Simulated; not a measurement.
# Ga_i (4-fold void) (+3) in a 80-atom cell of Ga2O3 (R-3c), part 2 of 2

Aim: the structure, spin and electronic states of Ga_i (4-fold void) in Ga2O3 (R-3c) with charge +3. The model is a cell of 80 host atoms with 1 Ga put in.

Plane-wave PAW DFT, PBEsol; relaxation and single points of a defect supercell at fixed charge in a uniform background.

So far: Set-up; Relaxation, PBEsol.

### Step 3. Levels and charges at this geometry

Level of this step: plane-wave PAW DFT, PBEsol; single point of a charged defect supercell on the structure relaxed with PBEsol; PAW set soft_1.

Defect states can disperse in a cell of this size, so the energy is taken again at a 2×2×2 shifted mesh, on the relaxed structure. This run also reports how far each state near the gap is spread.

The sampling is now a 2×2×2 shifted mesh.

The input, qp3.point/input.yaml:

```yaml
crystal:
  checkpoint: "../qp3.relax.run"
  host: checkpoint
total_charge: 3
basis:
  ecutwfc: 420
  xc_grid: 2
hamiltonian:
  xc: pbesol
  pseudopotentials: { kind: paw, paw: { folder: soft_1 }, xc_functional: pbe }
kpoints:
  mp_grid: { grid: [2, 2, 2], shift: [0.5, 0.5, 0.5] }
scf:
  occupations: { method: fermi_dirac, width: 0.01 }
  max_iter: 60
output:
  forces: true
  eigenvalues: true
  charged_corrections:
    epsilon: [4.48, 4.48, 4.34]
    static_epsilon: [13.08, 13.08, 18.82]
    defect_position: [0.043095, 0.488884, 0.447135]
  eigenstates: { localisation: true }
  populations: true
  band_densities: [{ bands: [v1, v1] }, { bands: [c1, c1] }]
  write_density: true
  write_potential: true
  volumetric_format: npy
  elf: true
checkpoint:
  read: "../qp3.relax.run"
  write: "../qp3.point.run"
  compress: false
  write_wavefunctions: false
  write_every: 100000
```

Run with:

```bash
dft run input.yaml --threads 4 --pin off --max-ram 15073MiB --backend cpu --events-out ev --progress --plain --runs-dir out
```

Numbers of over 12 decimals in the logs are rounded to 6 here.

The program printed:

```text
[...]
crystal.checkpoint: the structure is that of <dir>, a `relax` run, at its step 6: its result, under pbesol at a charge of 3 e; 81 atoms read, 0 with a starting moment; crystal.structure_sha256 for this input is
[...]
Crystal: 81 atoms, lattice volume = 776.784 Å³
Basis set: ecut = 420 eV, 15215 PW (Γ), exchange–correlation on 144×144×144 points (8 copies of the dense FFT grid, shifted against one another)
Bands: 438, of which v1, the nominal top of the filled ones, is band 357 counted from 1 (356 counted from 0)
Symmetry: 1 space group operations
[...]
k-points: 4 of 8 (time reversal used)
[...]
SCF iter   6: F=-150510.413658 eV  HF=-150510.413658 eV  |F-HF|=1.66e-8  |Δ(HF+E_count)|=   7.78e-7  Δρ=3.11e-6  dr2=9.42e-8  ethr=1.40e-11  ⟨swp⟩=6.0  Hψ=11835  notcnv=0
SCF 1 converged in 6 iterations: F = -150510.413658 eV  dr2 = 9.42e-8
[...]
SCF converged after 6 iterations
Free energy (F): -150510.413658 eV
[...]
Internal energy: -150510.413658 eV  (E = F + TS)
E sigma→0 (E₀):  -150510.413658 eV
Fermi energy:    10.708661 eV
[...]
--- Forces (eV/Å), atoms counted from 1 ---
  atom   1  Ga    -0.00037183    -0.00543022     0.00617824
  atom   2  Ga     0.00057221    -0.00332467     0.00692796
  [... 5 atoms left out ...]
  atom   8  O      0.01246081    -0.02769396    -0.00176017
  [... 8 atoms left out ...]
  atom  17  O     -0.01595739    -0.02558500    -0.00366310
  [... 6 atoms left out ...]
  atom  24  Ga    -0.00545399    -0.00034718    -0.00853416
  [... 1 atom left out ...]
  atom  26  O      0.03103764     0.00046264    -0.00659970
  [... 14 atoms left out ...]
  atom  41  Ga     0.00430710     0.00133233    -0.00368503
  [... 18 atoms left out ...]
  atom  60  O     -0.03333166    -0.00824159     0.00307602
  [... 8 atoms left out ...]
  atom  69  O      0.01743361     0.02185278     0.00287907
  [... 5 atoms left out ...]
  atom  75  O     -0.02249751     0.02247681    -0.00323624
  [... 5 atoms left out ...]
  atom  81  Ga    -0.00152029    -0.00313475    -0.00231851
  max |Σ_I F_I| component: 1.40e-6 eV/Å
[...]
F Makov-Payne    = n/a  (the rows are of the electrons' constant alone; dft place-levels tells what screens the charge)
[...]
--- Band table (eV) ---
[...]
[... further k-points left out ...]
--- Löwdin populations: 81 sites ---
  site symbol       q [e]
     0     Ga     11.9441
     1     Ga     11.9502
  [... 5 atoms left out ...]
     7      O      6.6209
  [... 8 atoms left out ...]
    16      O      6.6209
  [... 6 atoms left out ...]
    23     Ga     11.9502
  [... 1 atom left out ...]
    25      O      6.6209
  [... 14 atoms left out ...]
    40     Ga     11.9698
  [... 18 atoms left out ...]
    59      O      6.6209
  [... 8 atoms left out ...]
    68      O      6.6209
  [... 5 atoms left out ...]
    74      O      6.6209
  [... 5 atoms left out ...]
    80     Ga     11.9982
  spilling = 0.002388 (of n_electrons = 714.000000)
--- Band densities, each state counted as filled ---
  window                                       electrons  max residual (eV)  cut levels
  bands: [v1, v1]                               2.000000             1.3e-9           1
  bands: [c1, c1]                               2.000000             5.0e-5           0
```

The job ended after 2.4 min (4 threads of Arm Neoverse V1, shared host; peak memory 5.8 GiB; 9.4 min of CPU time).

Under PBEsol at a 2×2×2 shifted mesh the largest force component on this structure is 0.04 eV/Å.

States next to the filling edge at the first k-point, on the run's own zero (eigenstates.tsv). The participation number counts the atoms that a state is spread over, of 81; bands count from 0.

```
spin  band  energy (eV)  occupation  participation  largest share on  share
both   351        8.986        2.00           35.7               O30   0.05
both   352        9.053        2.00           42.1               O78   0.04
both   353        9.055        2.00           32.1               O57   0.08
both   354        9.055        2.00           31.9               O18   0.09
both   355        9.088        2.00           25.1               O18   0.09
both   356        9.089        2.00           25.1               O57   0.11
both   357       12.272        0.00           80.0              Ga42   0.02
both   358       14.092        0.00           78.6              Ga42   0.02
both   359       15.073        0.00           41.7              Ga42   0.06
both   360       15.255        0.00           61.3              Ga81   0.03
both   361       15.262        0.00           60.0               Ga1   0.04
```

Under PBEsol at the first k-point of a 2×2×2 shifted mesh, the highest filled state is spread over 25 of 81 atoms, and the lowest empty one, 3.18 eV above it, is spread over 80 of 81 atoms.

Valence electrons by atom (Löwdin), nearest atoms first, with the excess over far atoms of the same element, which can also hold differences between inequivalent host sites (the log counts sites from 0):

```
atom  distance from the centre (Å)  electrons  excess
Ga81                          0.51     11.998   0.052
  O8                          1.70      6.621  -0.005
 O69                          1.74      6.621  -0.005
 O26                          1.74      6.621  -0.005
Ga41                          2.29     11.970   0.024
 O60                          2.29      6.621  -0.004
 O17                          2.29      6.621  -0.004
 O75                          2.32      6.621  -0.005
```

Smooth density of the highest filled band in the ac plane at fractional y = 0.489, through the centre, with atoms of O and Ga within 0.45 Å of it.

Values in units of 1e-2 Å⁻³, 13 rows by 16 columns, each cell a mean:
```
0.0 0.0 0.2 0.5 0.1 0.0 0.0 0.0 0.0 0.0 0.1 0.3 0.1 0.0 0.0 0.0
0.0 0.0 0.1 1.9 2.0 0.2 0.0 0.0 0.0 0.0 0.1 1.0 1.0 0.1 0.0 0.0
0.0 0.0 0.0 0.1 0.3 0.1 0.0 0.0 0.0 0.0 0.0 0.1 0.2 0.1 0.0 0.0
0.0 0.0 0.0 0.1 0.1 0.0 0.1 0.2 0.0 0.0 0.0 0.0 0.0 0.0 0.0 0.0
0.0 0.0 0.0 0.6 1.4 0.7 0.1 0.3 0.2 0.0 0.0 0.1 0.8 0.2 0.0 0.0
0.0 0.0 0.0 0.1 0.5 1.0 0.1 0.0 0.1 0.0 0.0 0.0 0.4 0.3 0.0 0.0
0.1 0.0 0.0 0.0 0.0 0.0 0.0 0.0 0.0 0.0 0.1 0.1 0.0 0.0 0.0 0.0
0.0 0.0 0.1 0.7 0.2 0.0 0.0 0.1 0.1 0.0 0.5 1.0 0.4 0.0 0.0 0.0
0.0 0.0 0.0 0.3 0.2 0.0 0.0 0.0 0.2 0.1 0.1 0.3 0.5 0.1 0.0 0.0
0.0 0.0 0.0 0.0 0.0 0.0 0.0 0.0 0.0 0.0 0.0 0.0 0.0 0.0 0.0 0.0
0.0 0.0 0.1 0.5 0.5 0.1 0.0 0.1 0.1 0.0 0.1 0.7 0.6 0.1 0.0 0.1
0.1 0.0 0.0 0.5 1.5 0.6 0.0 0.0 0.1 0.0 0.0 0.8 2.6 0.8 0.0 0.0
0.0 0.0 0.0 0.0 0.1 0.1 0.0 0.0 0.0 0.0 0.0 0.0 0.1 0.2 0.1 0.0
```
Columns run along a (10.7 Å), rows up along c (10.7 Å). Atoms in or near the plane, at fractional coordinates: O at (0.27, 0.13), O at (0.29, 0.62), O at (0.21, 0.38), O at (0.23, 0.88), O at (0.77, 0.12), O at (0.80, 0.62), O at (0.71, 0.38), O at (0.73, 0.87), Ga at (0.00, 0.50).

Smooth density of the lowest empty band in the ac plane at fractional y = 0.489, through the centre, with atoms of O and Ga within 0.45 Å of it.

Ten even steps from '0' (-2.05 × 1e-2 Å⁻³) to '9' (4.38 × 1e-2 Å⁻³), each cell a mean:
```
333333333333333333333333333333
333333443333333333333443344333
333333454333333333333575334443
333333344333333333333355333443
333333333333333333333333333333
333333333333333333333333333333
333333333333333333333333333333
333333344333333333333333333333
333443378533333333443346533333
333443347743333333443347953333
344444333433333333344334553343
034333333333333333333333333331
234333333444333333333333344443
444335643344433333334543344444
333334553344433333333674334443
333333333333433333333354334443
333333333333333333333333333333
333333333333333333333333333333
333333333333333333333333333333
333333454333333333333443333333
334433488433333333333466433333
333443346533333333333346533333
333343333333333333333333433333
333333333333333333333333333333
```
Columns run along a (10.7 Å), rows up along c (10.7 Å). Atoms in or near the plane, at fractional coordinates: O at (0.27, 0.13), O at (0.29, 0.62), O at (0.21, 0.38), O at (0.23, 0.88), O at (0.77, 0.12), O at (0.80, 0.62), O at (0.71, 0.38), O at (0.73, 0.87), Ga at (0.00, 0.50).

Electrostatic potential energy in the ac plane at fractional y = 0.489, through the centre, with atoms of O and Ga within 0.45 Å of it. With pseudopotentials it is smooth inside the atoms' cores, unlike the true potential.

Ten even steps from '0' (-25 eV) to '9' (16 eV), each cell a mean:
```
999997788767778999998788767778
999995115769987899995136769977
799997200667997799996101667996
789999731587676789999511587676
889999988899877889999987899877
889999998999998899999999999998
888899988999998888999999999999
876678623799998766789856899998
876667600069999766668610278888
677666740028999877767830027666
877777886348999987666885237689
997788888777899999877888888689
998687788767778999987788777768
787673137769977999982137666676
777786104867996799994003668767
889998745887676789998412766767
899999988999877889999987887667
899999999999998899999999999888
888999888999998888999889999998
766788314899998766788435899998
766668300289999766668200399999
877767720059999877767610069999
987666885469999987666874369999
999877888777899998877888777899
```
Columns run along a (10.7 Å; values clipped at the 3rd and 97th percentile), rows up along c (10.7 Å). Atoms in or near the plane, at fractional coordinates: O at (0.27, 0.13), O at (0.29, 0.62), O at (0.21, 0.38), O at (0.23, 0.88), O at (0.77, 0.12), O at (0.80, 0.62), O at (0.71, 0.38), O at (0.73, 0.87), Ga at (0.00, 0.50).

### Step 4. Summary of results

| Item | Value |
| --- | --- |
| charge | +3 |
| total moment | none, the run has no spin polarisation |
| energy gained in the first finished relaxation of this state as set up | 10.97 eV, from the start as set up |
| largest displacement from the places given at the start | 0.51 Å |
| neighbours of Ga81 | O 1.97, O 1.97, O 1.97, O 1.97, O 1.97, O 1.97 Å |
| highest filled state at the first k-point | spread over 25 of 81 atoms |
| lowest empty state at the first k-point | 3.18 eV above it, spread over 80 of 81 atoms |

In words: At charge +3 the cell relaxes by 10.97 eV from its start (a figure that depends in part on that start) in its first finished relaxation; after the last one (PBEsol) atoms stand up to 0.51 Å from the places given at the start; at the first k-point the highest filled state is spread over 25 of 81 atoms and the lowest empty one lies 3.18 eV above it. The energy fell by 10.969 eV from the randomly displaced start; against the sites as typed, Ga81 ends farthest off, by 0.51 Å, once the mean shift is taken out. Keep in mind: PBEsol makes the gap too small and tends to spread out bound carriers.

[Logs are printed without paths, hosts, clocks, repeated set-up lines and the standing remarks that a program may print on its own settings, such as how far it seeks lower states.]

[Hosts, paths, dates, database ids (printed as entryN), source tags and the programs' standing remarks are cut or masked in the printed files.]

[A defect's name tells the site on which it was built; relaxed atoms can leave that site.]

[For some hosts the program warned that the k-mesh of the response run may be too coarse for force constants and the static dielectric constant; such warnings are not shown here.]
